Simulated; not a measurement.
# LiF (Fm-3m): Pt_Li, q = −1

Aim: the structure, spin and electronic states of Pt_Li in LiF (Fm-3m) with charge −1. The model is a cell of 54 host atoms with 1 Li taken out and 1 Pt put in.

Main program and level: unnamed code; plane-wave PAW DFT, PBEsol; relaxation and single points of a defect supercell at fixed charge in a uniform background.

## 1. The structure

The cell holds 54 atoms: 26 Li, 27 F and 1 Pt. Its edges and angles: a = 8.499 Å, b = 8.499 Å, c = 8.499 Å, α = 60.0°, β = 60.0°, γ = 60.0°. It derives from LiF (space group Fm-3m). Nearest the centre at fractional (0.667, 0.667, 0.333): Pt51 at 0.00 Å, F28 at 2.00 Å, F34 at 2.00 Å, F32 at 2.00 Å, F44 at 2.00 Å, F46 at 2.00 Å, F50 at 2.00 Å, Li13 at 2.83 Å. The cell carries charge −1.

Known beforehand: the electronic dielectric constant, 2.09, and the static one, 9.46, from a response run on this crystal (DFPT, PBEsol) at that run's own cell.

The cell's shortest repeat is 8.5 Å.

## 2. Relaxation, PBEsol

Random displacements of about 0.05 Å break the site symmetry at the start, so that the relaxation can reach a distorted minimum if there is one. Forces are taken at one point at (¼, ¼, ¼). The cell holds 1 electron more than the neutral one, with a uniform background that keeps it neutral on the whole.

Contents of qm1.relax/input.yaml:

```yaml
crystal:
  lattice:
    - [0.0, 6.00988155, 6.00988155]
    - [6.00988155, 0.0, 6.00988155]
    - [6.00988155, 6.00988155, 0.0]
  atoms:
    - { symbol: Li, position: [0.0, 0.0, 0.0] }
    - { symbol: F, position: [0.16666667, 0.16666667, 0.16666667] }
    - { symbol: Li, position: [0.0, 0.0, 0.33333333] }
    - { symbol: F, position: [0.16666667, 0.16666667, 0.5] }
    - { symbol: Li, position: [0.0, 0.0, 0.66666667] }
    - { symbol: F, position: [0.16666667, 0.16666667, 0.83333333] }
    - { symbol: Li, position: [0.0, 0.33333333, 0.0] }
    - { symbol: F, position: [0.16666667, 0.5, 0.16666667] }
    - { symbol: Li, position: [0.0, 0.33333333, 0.33333333] }
    - { symbol: F, position: [0.16666667, 0.5, 0.5] }
    - { symbol: Li, position: [0.0, 0.33333333, 0.66666667] }
    - { symbol: F, position: [0.16666667, 0.5, 0.83333333] }
    - { symbol: Li, position: [0.0, 0.66666667, 0.0] }
    - { symbol: F, position: [0.16666667, 0.83333333, 0.16666667] }
    - { symbol: Li, position: [0.0, 0.66666667, 0.33333333] }
    - { symbol: F, position: [0.16666667, 0.83333333, 0.5] }
    - { symbol: Li, position: [0.0, 0.66666667, 0.66666667] }
    - { symbol: F, position: [0.16666667, 0.83333333, 0.83333333] }
    - { symbol: Li, position: [0.33333333, 0.0, 0.0] }
    - { symbol: F, position: [0.5, 0.16666667, 0.16666667] }
    - { symbol: Li, position: [0.33333333, 0.0, 0.33333333] }
    - { symbol: F, position: [0.5, 0.16666667, 0.5] }
    - { symbol: Li, position: [0.33333333, 0.0, 0.66666667] }
    - { symbol: F, position: [0.5, 0.16666667, 0.83333333] }
    - { symbol: Li, position: [0.33333333, 0.33333333, 0.0] }
    - { symbol: F, position: [0.5, 0.5, 0.16666667] }
    - { symbol: Li, position: [0.33333333, 0.33333333, 0.33333333] }
    - { symbol: F, position: [0.5, 0.5, 0.5] }
    - { symbol: Li, position: [0.33333333, 0.33333333, 0.66666667] }
    - { symbol: F, position: [0.5, 0.5, 0.83333333] }
    - { symbol: Li, position: [0.33333333, 0.66666667, 0.0] }
    - { symbol: F, position: [0.5, 0.83333333, 0.16666667] }
    - { symbol: Li, position: [0.33333333, 0.66666667, 0.33333333] }
    - { symbol: F, position: [0.5, 0.83333333, 0.5] }
    - { symbol: Li, position: [0.33333333, 0.66666667, 0.66666667] }
    - { symbol: F, position: [0.5, 0.83333333, 0.83333333] }
    - { symbol: Li, position: [0.66666667, 0.0, 0.0] }
    - { symbol: F, position: [0.83333333, 0.16666667, 0.16666667] }
    - { symbol: Li, position: [0.66666667, 0.0, 0.33333333] }
    - { symbol: F, position: [0.83333333, 0.16666667, 0.5] }
    - { symbol: Li, position: [0.66666667, 0.0, 0.66666667] }
    - { symbol: F, position: [0.83333333, 0.16666667, 0.83333333] }
    - { symbol: Li, position: [0.66666667, 0.33333333, 0.0] }
    - { symbol: F, position: [0.83333333, 0.5, 0.16666667] }
    - { symbol: Li, position: [0.66666667, 0.33333333, 0.33333333] }
    - { symbol: F, position: [0.83333333, 0.5, 0.5] }
    - { symbol: Li, position: [0.66666667, 0.33333333, 0.66666667] }
    - { symbol: F, position: [0.83333333, 0.5, 0.83333333] }
    - { symbol: Li, position: [0.66666667, 0.66666667, 0.0] }
    - { symbol: F, position: [0.83333333, 0.83333333, 0.16666667] }
    - { symbol: Pt, position: [0.66666667, 0.66666667, 0.33333333] }
    - { symbol: F, position: [0.83333333, 0.83333333, 0.5] }
    - { symbol: Li, position: [0.66666667, 0.66666667, 0.66666667] }
    - { symbol: F, position: [0.83333333, 0.83333333, 0.83333333] }
  host:
    repeats: [3, 3, 3]
    atoms:
      - { symbol: Li, position: [0.0, 0.0, 0.0] }
      - { symbol: F, position: [0.5, 0.5, 0.5] }
total_charge: -1
basis:
  ecutwfc: 420
  xc_grid: 2
hamiltonian:
  xc: pbesol
  pseudopotentials: { kind: paw, paw: { folder: soft_1 }, xc_functional: pbe }
kpoints:
  mp_grid: { grid: [1, 1, 1], shift: [0.25, 0.25, 0.25] }
scf:
  occupations: { method: fixed }
  max_iter: 100
output:
  forces: true
  charged_corrections:
    epsilon: 2.09
    static_epsilon: 9.46
    defect_position: [0.666667, 0.666667, 0.333333]
relax:
  f_tol: 0.02
  max_steps: 80
  random_displacement: { amplitude: 0.05, seed: 7997 }
checkpoint:
  write: "../qm1.relax.run"
  compress: false
  write_wavefunctions: true
  write_every: 100000
```

On the command line:

```
$ dft run input.yaml --threads 4 --pin off --max-ram 7536MiB --backend cpu --events-out ev --progress --plain --runs-dir out
```

Numbers of over 12 decimals in the logs are rounded to 6 here.

Output:

```text
[... repeated set-up lines and file paths are left out, and long positions are rounded to six places ...]
Engine: dft, aarch64-unknown-linux-gnu
Pseudopotentials: kind: paw
Pseudopotential: Li, paw, valence charge 3, recommended cutoff 420 eV (normal), soft_1/Li.paw
Pseudopotential: F, paw, valence charge 7, recommended cutoff 420 eV (normal), soft_1/F.paw
Pseudopotential: Pt, paw, valence charge 18, recommended cutoff 420 eV (normal), soft_1/Pt.paw
Functional definition: PBEsol
  exchange = pbesol_x
  correlation = pbesol_c
Crystal: 54 atoms, lattice volume = 434.138 Å³
Basis set: ecut = 420 eV, 8441 PW (Γ), exchange–correlation on 120×120×120 points (8 copies of the dense FFT grid, shifted against one another)
Bands: 197, of which v1, the nominal top of the filled ones, is band 143 counted from 1 (142 counted from 0)
Symmetry: 1 space group operations
k-points: 1
Non-local potential: Li, projectors of the file, l = 0: 3, l = 1: 2, l = 2: 1
Non-local potential: F, projectors of the file, l = 0: 2, l = 1: 2, l = 2: 1
Non-local potential: Pt, projectors of the file, l = 0: 3, l = 1: 2, l = 2: 2, l = 3: 1
PAW form: soft (Blöchl's): semilocal exchange-correlation on the pseudo side does not see the compensation charge
PAW frozen core: F, regenerated for the run's functional, and the local potential with it (the file was generated under x = pbe(κ = 0.804, μ = 0.219515), c = pbe(β = 0.066725))
PAW frozen core: Pt, regenerated for the run's functional, and the local potential with it (the file was generated under x = pbe(κ = 0.804, μ = 0.219515), c = pbe(β = 0.066725))
PAW one-centre angular grid: Li, 110 points (default); XC on 64 Gauss nodes
PAW one-centre angular grid: F, 110 points (default); XC on 64 Gauss nodes
PAW one-centre angular grid: Pt, 590 points (default); XC on 64 Gauss nodes
Initial density: superposition of atomic densities (chi_scale 0.1, normalization cell, long waves kept (reshape's long-wave potential 0.57 eV rms))
Initial wavefunctions: pseudopotential atomic-orbital guess
Functional: x = pbesol(κ = 0.804, μ = 0.123457), c = pbesol(β = 0.046)
SCF iter   1: F=—  HF=-39351.072168 eV  |F-HF|=—  |Δ(HF+E_count)|=         —  Δρ=1.07e-1  dr2=6.00e1  ethr=3.10e-3  ⟨swp⟩=5.0  Hψ=592  notcnv=0  defer=45
preconditioner: auto → Resta (q_TF=auto, 2.545 Å⁻¹)  ε∞=2.9  [insulator: Δε(μ)=4.528 eV  Ē_g=19.286 eV  n_scr=112 (ndim 8)  ℏωp=26.8 eV  f_vac=0.000  ε∞_Penn≈2.9]
SCF iter   2: F=—  HF=-39334.953824 eV  |F-HF|=—  |Δ(HF+E_count)|=    1.61e1  Δρ=3.73e-2  dr2=5.38e0  ethr=3.10e-3  ⟨swp⟩=3.0  Hψ=364  notcnv=0  defer=52
SCF iter   3: F=—  HF=-39336.415593 eV  |F-HF|=—  |Δ(HF+E_count)|=    1.46e0  Δρ=4.86e-2  dr2=1.40e1  ethr=1.88e-3  ⟨swp⟩=2.0  Hψ=212  notcnv=0  defer=52  recentre
SCF iter   4: F=—  HF=-39336.290712 eV  |F-HF|=—  |Δ(HF+E_count)|=   1.25e-1  Δρ=2.72e-2  dr2=5.66e0  ethr=1.88e-3  ⟨swp⟩=2.0  Hψ=349  notcnv=0  defer=52
SCF iter   5: F=—  HF=-39335.496725 eV  |F-HF|=—  |Δ(HF+E_count)|=   7.94e-1  Δρ=1.70e-2  dr2=2.04e0  ethr=1.88e-3  ⟨swp⟩=2.0  Hψ=212  notcnv=0  defer=52
SCF iter   6: F=—  HF=-39335.274064 eV  |F-HF|=—  |Δ(HF+E_count)|=   2.23e-1  Δρ=3.89e-2  dr2=6.57e0  ethr=7.13e-4  ⟨swp⟩=2.0  Hψ=211  notcnv=0  defer=45  recentre
SCF iter   7: F=—  HF=-39335.275945 eV  |F-HF|=—  |Δ(HF+E_count)|=   1.88e-3  Δρ=1.30e-2  dr2=1.15e0  ethr=7.13e-4  ⟨swp⟩=1.0  Hψ=152  notcnv=0  defer=45
SCF iter   8: F=—  HF=-39335.955642 eV  |F-HF|=—  |Δ(HF+E_count)|=   6.80e-1  Δρ=4.17e-2  dr2=1.12e1  ethr=4.03e-4  ⟨swp⟩=3.0  Hψ=298  notcnv=0  defer=52  recentre
SCF iter   9: F=—  HF=-39335.868100 eV  |F-HF|=—  |Δ(HF+E_count)|=   8.75e-2  Δρ=4.23e-2  dr2=1.10e1  ethr=4.03e-4  ⟨swp⟩=2.0  Hψ=206  notcnv=0  defer=49
SCF iter  10: F=—  HF=-39335.477030 eV  |F-HF|=—  |Δ(HF+E_count)|=   3.91e-1  Δρ=4.10e-2  dr2=8.83e0  ethr=4.03e-4  ⟨swp⟩=2.0  Hψ=159  notcnv=0  defer=48
[...]
SCF iter  91: F=—  HF=-39335.149446 eV  |F-HF|=—  |Δ(HF+E_count)|=   3.45e-3  Δρ=3.60e-2  dr2=7.14e0  ethr=7.12e-6  ⟨swp⟩=1.0  Hψ=152  notcnv=0  defer=45  recentre
SCF iter  92: F=—  HF=-39335.145907 eV  |F-HF|=—  |Δ(HF+E_count)|=   3.54e-3  Δρ=1.61e-3  dr2=1.23e-2  ethr=7.12e-6  ⟨swp⟩=1.0  Hψ=152  notcnv=0  defer=45
SCF iter  93: F=—  HF=-39335.145981 eV  |F-HF|=—  |Δ(HF+E_count)|=   7.35e-5  Δρ=4.26e-3  dr2=7.72e-2  ethr=4.31e-6  ⟨swp⟩=1.0  Hψ=152  notcnv=0  defer=45  recentre
SCF iter  94: F=—  HF=-39335.145951 eV  |F-HF|=—  |Δ(HF+E_count)|=   2.94e-5  Δρ=3.33e-3  dr2=5.17e-2  ethr=4.31e-6  ⟨swp⟩=1.0  Hψ=152  notcnv=0  defer=45
SCF iter  95: F=—  HF=-39335.145916 eV  |F-HF|=—  |Δ(HF+E_count)|=   3.50e-5  Δρ=1.71e-3  dr2=1.08e-2  ethr=4.31e-6  ⟨swp⟩=1.0  Hψ=152  notcnv=0  defer=45
SCF iter  96: F=—  HF=-39335.145936 eV  |F-HF|=—  |Δ(HF+E_count)|=   1.91e-5  Δρ=2.77e-3  dr2=3.86e-2  ethr=3.78e-6  ⟨swp⟩=1.0  Hψ=152  notcnv=0  defer=45  recentre
SCF iter  97: F=—  HF=-39335.145909 eV  |F-HF|=—  |Δ(HF+E_count)|=   2.61e-5  Δρ=1.68e-3  dr2=1.76e-2  ethr=3.78e-6  ⟨swp⟩=1.0  Hψ=152  notcnv=0  defer=45
SCF iter  98: F=—  HF=-39335.146530 eV  |F-HF|=—  |Δ(HF+E_count)|=   6.20e-4  Δρ=1.87e-3  dr2=2.09e-2  ethr=3.78e-6  ⟨swp⟩=1.0  Hψ=353  notcnv=0
SCF iter  99: F=—  HF=-39335.146564 eV  |F-HF|=—  |Δ(HF+E_count)|=   3.38e-5  Δρ=4.48e-3  dr2=8.22e-2  ethr=3.78e-6  ⟨swp⟩=1.0  Hψ=353  notcnv=0  recentre
SCF iter 100: F=—  HF=-39335.146327 eV  |F-HF|=—  |Δ(HF+E_count)|=   2.37e-4  Δρ=4.72e-3  dr2=8.83e-2  ethr=3.78e-6  ⟨swp⟩=1.0  Hψ=353  notcnv=0
Error: did not converge after 100 iterations: dr2 = 8.83e-2 (threshold 1.00e-5), under the density mixer `msr1`, which `scf.mixing.algorithm: auto` chose by the deck's other keys (type `scf.mixing.algorithm: msr1` to keep it); [...]
```

It took 23 s on 4 threads of Arm Neoverse V1, shared host; peak memory 0.75 GiB.

In the SCF lines HF is the Harris–Foulkes energy and dr2 the Hartree energy of the density residual, in eV; the loop may stop once dr2 is under the threshold and the program's other checks hold. Hψ counts applications of the Hamiltonian.

Residual by cycle:

cycle, log10 residual and a bar from the least value:
```
        1        1.8 ##############################
       10        0.9 ######################
       19       -0.7 #######
       28       -1.0 ####
       37       -1.4 
       46       -1.5 
       55       -1.1 ####
       64        0.0 #############
       73       -1.0 ####
       82       -0.9 ######
       91        0.9 #####################
      100       -1.1 ####
```

The run stopped without converging, so none of its numbers is a property of the system.

After 100 cycles the residual stands at 0.088, against 0.15 at cycle 51 and a least value of 0.011. The cap of 100 cycles in the input ended the loop.

The program's message: “Error: did not converge after 100 iterations: dr2 = 8.83e-2 (threshold 1.00e-5), under the density mixer `msr1`, which `scf.mixing.algorithm: auto` chose by the deck's other keys (type `scf.mixing.alg …”

## 3. Relaxation

Random displacements of about 0.05 Å break the site symmetry at the start, so that the relaxation can reach a distorted minimum if there is one. Forces are taken at one point at (¼, ¼, ¼). The cell holds 1 electron more than the neutral one, with a uniform background that keeps it neutral on the whole.

Run again with a Fermi–Dirac width of 0.01 eV in place of fixed occupations.

qm1.relax_smeared/input.yaml, as its differences from qm1.relax/input.yaml of step 2:

```diff
@@ -75,3 +75,3 @@
 scf:
-  occupations: { method: fixed }
+  occupations: { method: fermi_dirac, width: 0.01 }
   max_iter: 100
@@ -88,3 +88,3 @@
 checkpoint:
-  write: "../qm1.relax.run"
+  write: "../qm1.relax_smeared.run"
   compress: false
```

Output:

```text
[...]
Crystal: 54 atoms, lattice volume = 434.138 Å³
Basis set: ecut = 420 eV, 8441 PW (Γ), exchange–correlation on 120×120×120 points (8 copies of the dense FFT grid, shifted against one another)
Bands: 197, of which v1, the nominal top of the filled ones, is band 143 counted from 1 (142 counted from 0)
Symmetry: 1 space group operations
k-points: 1
[...]
SCF iter   1: F=—  HF=-39351.067026 eV  |F-HF|=—  |Δ(HF+E_count)|=         —  Δρ=1.07e-1  dr2=6.00e1  ethr=3.10e-3  ⟨swp⟩=6.0  Hψ=813  notcnv=0  defer=14
[...]
SCF iter  38: F=-39335.162693 eV  HF=-39335.162698 eV  |F-HF|=4.93e-6  |Δ(HF+E_count)|=   6.19e-7  Δρ=3.09e-5  dr2=5.35e-6  ethr=3.50e-9  ⟨swp⟩=2.0  Hψ=358  notcnv=0
SCF 1 converged in 38 iterations: F = -39335.162693 eV  dr2 = 5.35e-6
[...]
relax step   1: F+E_penalty+E_count = -39335.16269283 eV  Δ(F+E_penalty+E_count) = +0.000e0 eV  max|allowed force component| = 7.619e0 eV/Å  Δτ_max = 0.0000 Å  (38 SCF iters, dr2 threshold 1.00e-5 eV, accepted)
[... the SCF cycles and remarks between the steps are left out from here to the last step ...]
relax step   2: F+E_penalty+E_count = -39340.50091102 eV  Δ(F+E_penalty+E_count) = -5.338e0 eV  max|allowed force component| = 3.794e0 eV/Å  Δτ_max = 0.1960 Å  (8 SCF iters, dr2 threshold 1.00e-4 eV, accepted)
relax step   3: F+E_penalty+E_count = -39342.16232648 eV  Δ(F+E_penalty+E_count) = -1.661e0 eV  max|allowed force component| = 4.129e-1 eV/Å  Δτ_max = 0.1950 Å  (7 SCF iters, dr2 threshold 1.00e-4 eV, accepted)
relax step   4: F+E_penalty+E_count = -39342.28702241 eV  Δ(F+E_penalty+E_count) = -1.247e-1 eV  max|allowed force component| = 5.748e-1 eV/Å  Δτ_max = 0.0501 Å  (7 SCF iters, dr2 threshold 1.07e-5 eV, accepted)
relax step   5: F+E_penalty+E_count = -39342.48150869 eV  Δ(F+E_penalty+E_count) = -1.945e-1 eV  max|allowed force component| = 1.040e0 eV/Å  Δτ_max = 0.1950 Å  (7 SCF iters, dr2 threshold 2.06e-5 eV, accepted)
relax step   6: F+E_penalty+E_count = -39342.64121478 eV  Δ(F+E_penalty+E_count) = -1.597e-1 eV  max|allowed force component| = 7.990e-1 eV/Å  Δτ_max = 0.0628 Å  (6 SCF iters, dr2 threshold 1.00e-4 eV, accepted)
relax step   7: F+E_penalty+E_count = -39342.77418700 eV  Δ(F+E_penalty+E_count) = -1.330e-1 eV  max|allowed force component| = 3.202e-1 eV/Å  Δτ_max = 0.2000 Å  (6 SCF iters, dr2 threshold 1.00e-4 eV, accepted)
relax step   8: F+E_penalty+E_count = -39342.81091291 eV  Δ(F+E_penalty+E_count) = -3.673e-2 eV  max|allowed force component| = 4.394e-1 eV/Å  Δτ_max = 0.0770 Å  (6 SCF iters, dr2 threshold 1.65e-5 eV, accepted)
relax step   9: F+E_penalty+E_count = -39342.82951573 eV  Δ(F+E_penalty+E_count) = -1.860e-2 eV  max|allowed force component| = 1.558e-1 eV/Å  Δτ_max = 0.0363 Å  (6 SCF iters, dr2 threshold 3.10e-5 eV, accepted)
relax step  10: F+E_penalty+E_count = -39342.83261918 eV  Δ(F+E_penalty+E_count) = -3.103e-3 eV  max|allowed force component| = 2.945e-2 eV/Å  Δτ_max = 0.0161 Å  (6 SCF iters, dr2 threshold 3.05e-6 eV, accepted)
relax step  11: F+E_penalty+E_count = -39342.83135282 eV  Δ(F+E_penalty+E_count) = +1.266e-3 eV  max|allowed force component| = 4.265e-2 eV/Å  Δτ_max = 0.0474 Å  (6 SCF iters, rejected (line search))
SCF iter   1: F=—  HF=-39342.833921 eV  |F-HF|=—  |Δ(HF+E_count)|=         —  Δρ=1.92e-3  dr2=8.77e-3  ethr=2.99e-5  ⟨swp⟩=5.0  Hψ=528  notcnv=0  defer=45
[...]
SCF iter   6: F=-39342.832747 eV  HF=-39342.832747 eV  |F-HF|=1.62e-8  |Δ(HF+E_count)|=   2.74e-9  Δρ=2.23e-6  dr2=2.31e-8  ethr=3.50e-11  ⟨swp⟩=3.0  Hψ=487  notcnv=0
SCF 12 converged in 6 iterations: F = -39342.832747 eV  dr2 = 2.31e-8
relax step  12: F+E_penalty+E_count = -39342.83274700 eV  Δ(F+E_penalty+E_count) = -1.278e-4 eV  max|allowed force component| = 1.521e-2 eV/Å  Δτ_max = 0.0049 Å  (6 SCF iters, accepted)
NSCF: frozen V_eff on 1 k-points
the band table was solved once a step of the walk had ended and its energy, with any forces and stress, was formed, with the checks that follow a solve (847 applications of the Hamiltonian). They found nothing against the state; [...]
SCF converged after 6 iterations
Free energy (F): -39342.832747 eV
[...]
Internal energy: -39342.832747 eV  (E = F + TS)
E sigma→0 (E₀):  -39342.832747 eV
Fermi energy:    7.960437 eV
[...]
--- Forces (eV/Å), atoms counted from 1 ---
  atom   1  Li     0.00166347     0.00013377     0.00214172
  atom   2  F     -0.00348960     0.00207360    -0.00210801
  [... 25 atoms left out ...]
  atom  28  F      0.00337429    -0.00082247     0.00916892
  [... 3 atoms left out ...]
  atom  32  F     -0.00229664    -0.01396542    -0.00316425
  [... 1 atom left out ...]
  atom  34  F      0.00642113     0.00123548    -0.00144040
  atom  35  Li    -0.00118669     0.00051149     0.00305813
  [... 8 atoms left out ...]
  atom  44  F     -0.00331047     0.00144245     0.00026983
  [... 1 atom left out ...]
  atom  46  F     -0.00265335     0.01520943    -0.00160562
  atom  47  Li     0.00088249    -0.00152024     0.00027565
  [... 2 atoms left out ...]
  atom  50  F     -0.00026705    -0.00050798     0.00700264
  atom  51  Pt     0.00309273    -0.00516177    -0.00943789
  [... 1 atom left out ...]
  atom  53  Li     0.00145803    -0.00159137    -0.00036176
  [... 1 atom left out ...]
  max |Σ_I F_I| component: 5.88e-5 eV/Å
--- Charged-cell corrections in eV (Makov–Payne, q = -1.000 e, ε = 9.460) ---
  F (periodic)     = -39342.832747  (uncorrected; the corrections below are reported, never added to it)
  E_corr1          = +0.290309  (monopole, q²α_M/2εL)
  F Makov-Payne    = -39342.542438  (F + E_corr1; no measured alignment; for a localised charge, not one spread in a band: unchecked)
  no potential alignment in this run, which stands beside a crystal: run the host's input off dft write-host-input, and read the two finished runs by dft place-levels (neither reads a slab, a wire or a sheet, whose cell leaves a vacuum)
--- Band table (eV) ---
[...]
--- Relaxed structure (12 steps of the walk, 11 accepted, 0 SCFs on fresh bases) ---
  F+E_penalty+E_count = -39342.83274700 eV   max|allowed force component| = 1.521e-2 eV/Å
  atoms:
    - { symbol: Li, position: [0.011239, 0.014644, -0.012012] }
    - { symbol: F, position: [0.157696, 0.177237, 0.165015] }
    [... 25 atoms left out ...]
    - { symbol: F, position: [0.474554, 0.451746, 0.524160] }
    [... 3 atoms left out ...]
    - { symbol: F, position: [0.474655, 0.859973, 0.116130] }
    [... 1 atom left out ...]
    - { symbol: F, position: [0.481094, 0.858310, 0.522214] }
    - { symbol: Li, position: [0.336952, 0.654135, 0.662195] }
    [... 8 atoms left out ...]
    - { symbol: F, position: [0.818295, 0.515358, 0.179630] }
    [... 1 atom left out ...]
    - { symbol: F, position: [0.883314, 0.452065, 0.524414] }
    - { symbol: Li, position: [0.669250, 0.341171, 0.654871] }
    [... 2 atoms left out ...]
    - { symbol: F, position: [0.883311, 0.860377, 0.116129] }
    - { symbol: Pt, position: [0.640017, 0.694727, 0.358972] }
    [... 1 atom left out ...]
    - { symbol: Li, position: [0.679126, 0.655910, 0.662269] }
    [... 1 atom left out ...]
```

It took 53 s on 4 threads; peak memory 0.86 GiB.

Step by step:

```csv
step,energy less that of the first step (eV),largest force component (eV/Å)
1,0.0000,7.6186
2,-5.3382,3.7940
3,-6.9996,0.4129
4,-7.1243,0.5748
5,-7.3188,1.0397
6,-7.4785,0.7990
7,-7.6115,0.3202
8,-7.6482,0.4394
9,-7.6668,0.1558
10,-7.6699,0.0294
11,-7.6687,0.0427
12,-7.6701,0.0152
```

Relaxation step 11 was tried and not accepted.

The atoms that moved most (Å, from the sites as typed, ahead of the random displacement, the mean shift of all atoms taken out):

```csv
atom,dx,dy,dz,length
F28,-0.140,-0.003,-0.453,0.474
F50,-0.137,0.002,0.453,0.473
F46,-0.137,0.452,0.003,0.473
F32,-0.139,-0.451,-0.002,0.472
Pt51,0.327,-0.001,-0.001,0.327
F34,0.288,0.025,0.027,0.290
F44,0.175,-0.007,-0.008,0.175
Li7,0.151,-0.001,-0.001,0.151
```

The largest force component ends at 0.0152 eV/Å, within the tolerance of 0.02 eV/Å. The energy fell by 7.67 eV, counted from the randomly displaced start.

Neighbours of Pt51 at the end:

```csv
atom,distance (Å)
F34,1.965
F44,2.156
F32,2.497
F28,2.499
F46,2.500
F50,2.501
Li21,2.599
Li35,2.599
Li53,2.600
Li39,2.600
```

(Part 1 of 2 ends here.)

[Logs are printed without paths, hosts, clocks, repeated set-up lines and the standing remarks that a program may print on its own settings, such as how far it seeks lower states.]

[Hosts, paths, dates, database ids (printed as entryN), source tags and the programs' standing remarks are cut or masked in the printed files.]

[A defect's name tells the site on which it was built; relaxed atoms can leave that site.]

[For some hosts the program warned that the k-mesh of the response run may be too coarse for force constants and the static dielectric constant; such warnings are not shown here.]
